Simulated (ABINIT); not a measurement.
# Quasiparticle gap of HgS (P3_221) in ABINIT, part 3 of 3

Aim: the G0W0 gap of HgS (P3_221) on PBE, step by step.

ABINIT 10.8.3; PBE and many-body steps on it, plane waves. Known limits of the many-body steps: not at the basis limit; no spin-orbit coupling; coarse k mesh.

So far. Step 4 (Empty states on the mesh, 3×3×2 mesh, 171 bands): On this mesh the gap is 1.682 eV. Step 5 (Screening, 3×3×2 mesh, 157 bands, screening to 103.4 eV): Local fields lower ε∞ by 19 %. On a Γ-centred mesh this coarse the value itself is usually too large, while a short band sum pulls it down.

### Step 6. Self-energy, 3×3×2 mesh, 157 bands, screening to 103.4 eV

The self-energy is evaluated for the states that the input lists, and the levels follow from it, in one-shot runs by the linearised quasiparticle equation.

This step: G0W0 on PBE, plane waves, norm-conserving pseudopotentials.

Contents of run.abi:

```
acell 3*1.0 Angstrom
rprim 
  4.430708136521 0.000000000020 0.000000000000
  -2.215354068278 3.837105802972 0.000000000000
  0.000000000000 0.000000000000 9.745591000000
ntypat 2
znucl 80 16
natom 6
typat 1 1 1 2 2 2
xred 
  0.241550000000 0.000000000000 0.666666666667
  0.758450000000 0.758450000000 -0.000000000000
  0.000000000000 0.241550000000 0.333333333333
  0.543488000000 0.000000000000 0.166666666667
  0.456512000000 0.456512000000 0.500000000000
  0.000000000000 0.543488000000 0.833333333333
pp_dirpath "pseudos"
pseudos "Hg.upf, S.upf"
ecut 29
ngkpt 3 3 2
nshiftk 1
shiftk 0 0 0
kptopt 1
chksymbreak 0
istwfk *1
occopt 1
irdwfk 1
optdriver 4
nband 157
gwcalctyp 0
ecutsigx 29
symsigma 1
nkptgw 2
kptgw 
  0.0000000000 0.0000000000 0.5000000000
  0.0000000000 0.0000000000 0.0000000000
bdgw 
  38 41
  38 42
ecuteps 3.8
irdscr 1
ppmodel 1
indata_prefix "in"
outdata_prefix "out"
tmpdata_prefix "tmp"
```

Command:

```
$ OMP_NUM_THREADS=1 mpirun -n 4 abinit run.abi > log
```

Numbers of over 12 decimals in the logs are rounded to 6 here.

The log of the run:

```text
.Version 10.8.3 of ABINIT. v10.8.2 released Aug 2026.

 Symmetries : space group P3_2 2 1 (#154); Bravais hP (primitive hexag.)
[... echo of the input left out ...]
== DATASET  1 ==================================================================
-   mpi_nproc: 4, omp_nthreads: 1 (-1 if OMP is not activated)

--- !DatasetInfo
iteration_state: {dtset: 1, }
dimensions: {natom: 6, nkpt: 6, mband: 157, nsppol: 1, nspinor: 1, nspden: 1, mpw: 8400, }
cutoff_energies: {ecut:  29.0, pawecutdg:  -1.0, }
electrons: {nelect:   7.80000000E+01, charge:   0.00000000E+00, occopt:   1.00000000E+00, tsmear:   1.00000000E-02, }

 SIGMA: Calculation of the GW corrections

 Based on a program developped by R.W. Godby, V. Olevano, G. Onida, and L. Reining.
 Incorporated in ABINIT by V. Olevano, G.-M. Rignanese, and M. Torrent.
.Using double precision arithmetic ; gwpc =  8

[... cell and pseudopotentials left out ...]
--------------------------------------------------------------------------------

 ==== K-mesh for the wavefunctions ====
 Number of points in the irreducible wedge :     6
[... list of points left out ...]
 Together with  6 symmetry operations and time-reversal symmetry
 yields    18 points in the full Brillouin Zone.

 ==== Q-mesh for screening function ====
 Number of points in the irreducible wedge :     6
[... list of points left out ...]
 Together with  6 symmetry operations and time-reversal symmetry
 yields    18 points in the full Brillouin Zone.

 vcoul_init : cutoff-mode = AUXILIARY_FUNCTION
 q-points for optical limit:   1
     1)      0.000010    0.000020    0.000030
 setmesh: FFT mesh size selected  =    36x   36x   90
          total number of points  =       116640

 Number of electrons calculated from density =   78.0000; Expected =   78.0000
 average of density, n =  0.069761
 r_s =    1.5070
 omega_plasma =   25.4778 [eV]

 === KS Band Gaps ===
  >>>> For spin  1
   Minimum direct gap =   1.6939 [eV], located at k-point      :   0.0000  0.0000  0.0000
   Fundamental gap    =   1.6820 [eV], Top of valence bands at :   0.0000  0.0000  0.5000
                                       Bottom of conduction at :   0.0000  0.0000  0.0000
 SIGMA fundamental parameters:
 PLASMON POLE MODEL  1
 number of plane-waves for SigmaX                 8355
 number of plane-waves for SigmaC and W            401
 number of plane-waves for wavefunctions          8355
 number of bands                                   157
 number of independent spin polarizations            1
 number of spinorial components                      1
 number of k-points in IBZ                           6
 number of q-points in IBZ                           6
 number of symmetry operations                       6
 number of k-points in BZ                           18
 number of q-points in BZ                           18
 number of frequencies for dSigma/dE                 9
 frequency step for dSigma/dE [eV]                0.25
 number of omega for Sigma on real axis              0
 max omega for Sigma on real axis  [eV]           0.00
 zcut for avoiding poles [eV]                     0.10

 EPSILON^-1 parameters (SCR file):
 dimension of the eps^-1 matrix on file            401
 dimension of the eps^-1 matrix used               401
 number of plane-waves for wavefunctions          8355
 number of bands                                   157
 number of q-points in IBZ                           6
 number of frequencies                               2
 number of real frequencies                          1
 number of imag frequencies                          1

 matrix elements of self-energy operator (all in [eV])

 Perturbative Calculation

--- !SelfEnergy_ee
iteration_state: {dtset: 1, }
kpoint     : [   0.000,    0.000,    0.500, ]
spin       : 1
KS_gap     :    2.460
QP_gap     :    3.570
Delta_QP_KS:    1.111
data: !SigmaeeData |
     Band     E0 <VxcDFT>   SigX SigC(E0)      Z dSigC/dE  Sig(E)    E-E0       E
       38   3.629 -14.222 -17.148   2.630   0.781  -0.280 -14.453  -0.231   3.398
       39   3.629 -14.222 -17.148   2.630   0.781  -0.280 -14.453  -0.231   3.398
       40   6.089 -13.891 -10.136  -2.660   0.803  -0.245 -13.011   0.879   6.969
       41   6.089 -13.891 -10.136  -2.660   0.803  -0.245 -13.011   0.879   6.969

--- !SelfEnergy_ee
iteration_state: {dtset: 1, }
kpoint     : [   0.000,    0.000,    0.000, ]
spin       : 1
KS_gap     :    1.694
QP_gap     :    2.742
Delta_QP_KS:    1.048
data: !SigmaeeData |
     Band     E0 <VxcDFT>   SigX SigC(E0)      Z dSigC/dE  Sig(E)    E-E0       E
       38   3.618 -14.136 -17.051   2.624   0.781  -0.280 -14.364  -0.228   3.390
       39   3.618 -14.136 -17.051   2.624   0.781  -0.280 -14.364  -0.228   3.390
       40   5.311 -14.417 -11.225  -2.171   0.804  -0.244 -13.597   0.820   6.132
       41   7.068 -11.664  -7.638  -3.113   0.814  -0.229 -10.921   0.743   7.810
       42   7.068 -11.664  -7.638  -3.113   0.814  -0.229 -10.921   0.743   7.810

== END DATASET(S) ==============================================================
================================================================================

 -outvars: echo values of variables after computation  --------
           etotal      0.0000000000E+00
            nband         157
             nkpt           6
          spgroup         154
 [... the other variables as echoed above ...]

 Calculation completed.
```

Run time: 22 s. Hardware: 4 MPI ranks of Arm Neoverse V1, shared host; peak memory 1.5 GiB.

Numbers from this step:

```yaml
g0w0_gap_on_the_points_computed: 2.734 eV
starting_gap_on_the_mesh: 1.682 eV
k_of_the_valence_top: 0, 0, 0.5
k_of_the_conduction_bottom: 0, 0, 0
z_at_the_valence_top: 0.781
z_at_the_conduction_bottom: 0.804
least_direct_g0w0_gap_on_the_computed_points: 2.742 eV
```

The gap on the mesh goes from 1.68 eV to 2.73 eV, a correction of +1.05 eV.

Limits: finite bands, cutoff and mesh; no spin-orbit coupling; coarse k mesh. v1 is the top filled band, c1 the lowest empty one. Levels before and after the correction, in eV, zero at the valence-band top of each column:

|  | conduction bottom | valence top |
| --- | --- | --- |
| Kohn-Sham | 1.68 | 0.00 |
| G0W0 | 2.73 | 0.00 |

|  | level | energy (eV) |
| --- | --- | --- |
| Kohn-Sham | (0 0 0.5) v2-v1 | 0.000 |
| Kohn-Sham | (0 0 0.5) c1-c2 | 2.460 |
| Kohn-Sham | Γ v2-v1 | -0.012 |
| Kohn-Sham | Γ c1 | 1.682 |
| Kohn-Sham | Γ c2-c3 | 3.438 |
| G0W0 | (0 0 0.5) v2-v1 | 0.000 |
| G0W0 | (0 0 0.5) c1-c2 | 3.571 |
| G0W0 | Γ v2-v1 | -0.008 |
| G0W0 | Γ c1 | 2.734 |
| G0W0 | Γ c2-c3 | 4.412 |

### Step 7. Where the time went

Times are wall times on 4 MPI ranks of Arm Neoverse V1, shared host, good to a factor of about two.

| step | time | share | memory (GiB) |
| --- | --- | --- | --- |
| ground state | 50 s | 11 % | 0.44 |
| bands along the symmetry lines | 1.7 min | 22 % | 0.54 |
| empty states on the mesh | 2.3 min | 30 % | 0.48 |
| screening | 2.5 min | 32 % | 2.2 |
| self-energy | 22 s | 5 % | 1.5 |

### Step 8. What came out

```json
{"PBE gap": "1.67 eV, indirect (only 26 meV under the direct gap)", "G0W0 gap on the mesh": "2.73 eV", "GW settings": "3×3×2 mesh, 157 bands, screening to 103.4 eV, Godby-Needs plasmon pole", "known limits": "not at the basis limit; no spin-orbit coupling; coarse k mesh"}
```

G0W0 moves the gap on the mesh from 1.68 eV to 2.73 eV (+1.05 eV), with Z of 0.78 and 0.80 at the edges. Local fields lower the RPA ε∞ on this mesh from 7.78 to 6.33; a Γ-centred mesh this coarse tends to raise both, most where the direct gap is narrow, while a short band sum lowers them. Only 2 of the mesh's irreducible points were corrected, so a valley elsewhere could overtake. Bands and cutoff are finite, so the gap is not at the basis limit. The miss can reach some tenths of an eV and take either sign; the mesh is an error of its own. In the G0W0 run levels were corrected at 2 k points alone, so a gap called «on the mesh» is the least over those, and an edge elsewhere would be missed. The 3×3×2 mesh is coarse for this cell, which bears on the long-range parts of exchange and screening. The many-body steps are scalar-relativistic: spin-orbit coupling is not in them.

[Paths, hosts, dates, memory and timing lines, banners, echoed tables and standing remarks are left out of the program output.]

[Logs are printed without paths, hosts, clocks, repeated set-up lines and the standing remarks that a program may print on its own settings, such as how far it seeks lower states.]

[Runs of the session that timed out or met a known fault of the program may be left out.]

[Hosts, paths, dates, database ids (printed as entryN), source tags and the programs' standing remarks are cut or masked in the printed files.]

[G0W0 gaps are taken among the corrected bands and points alone; a level outside them can change the order at an edge.]

[Where the unnamed code stands beside ABINIT at settings called matched, ABINIT's density can come from a denser mesh and the files from another edition; pairs whose starting gaps differed by over 0.03 eV were left out, so agreement reads better than it is.]
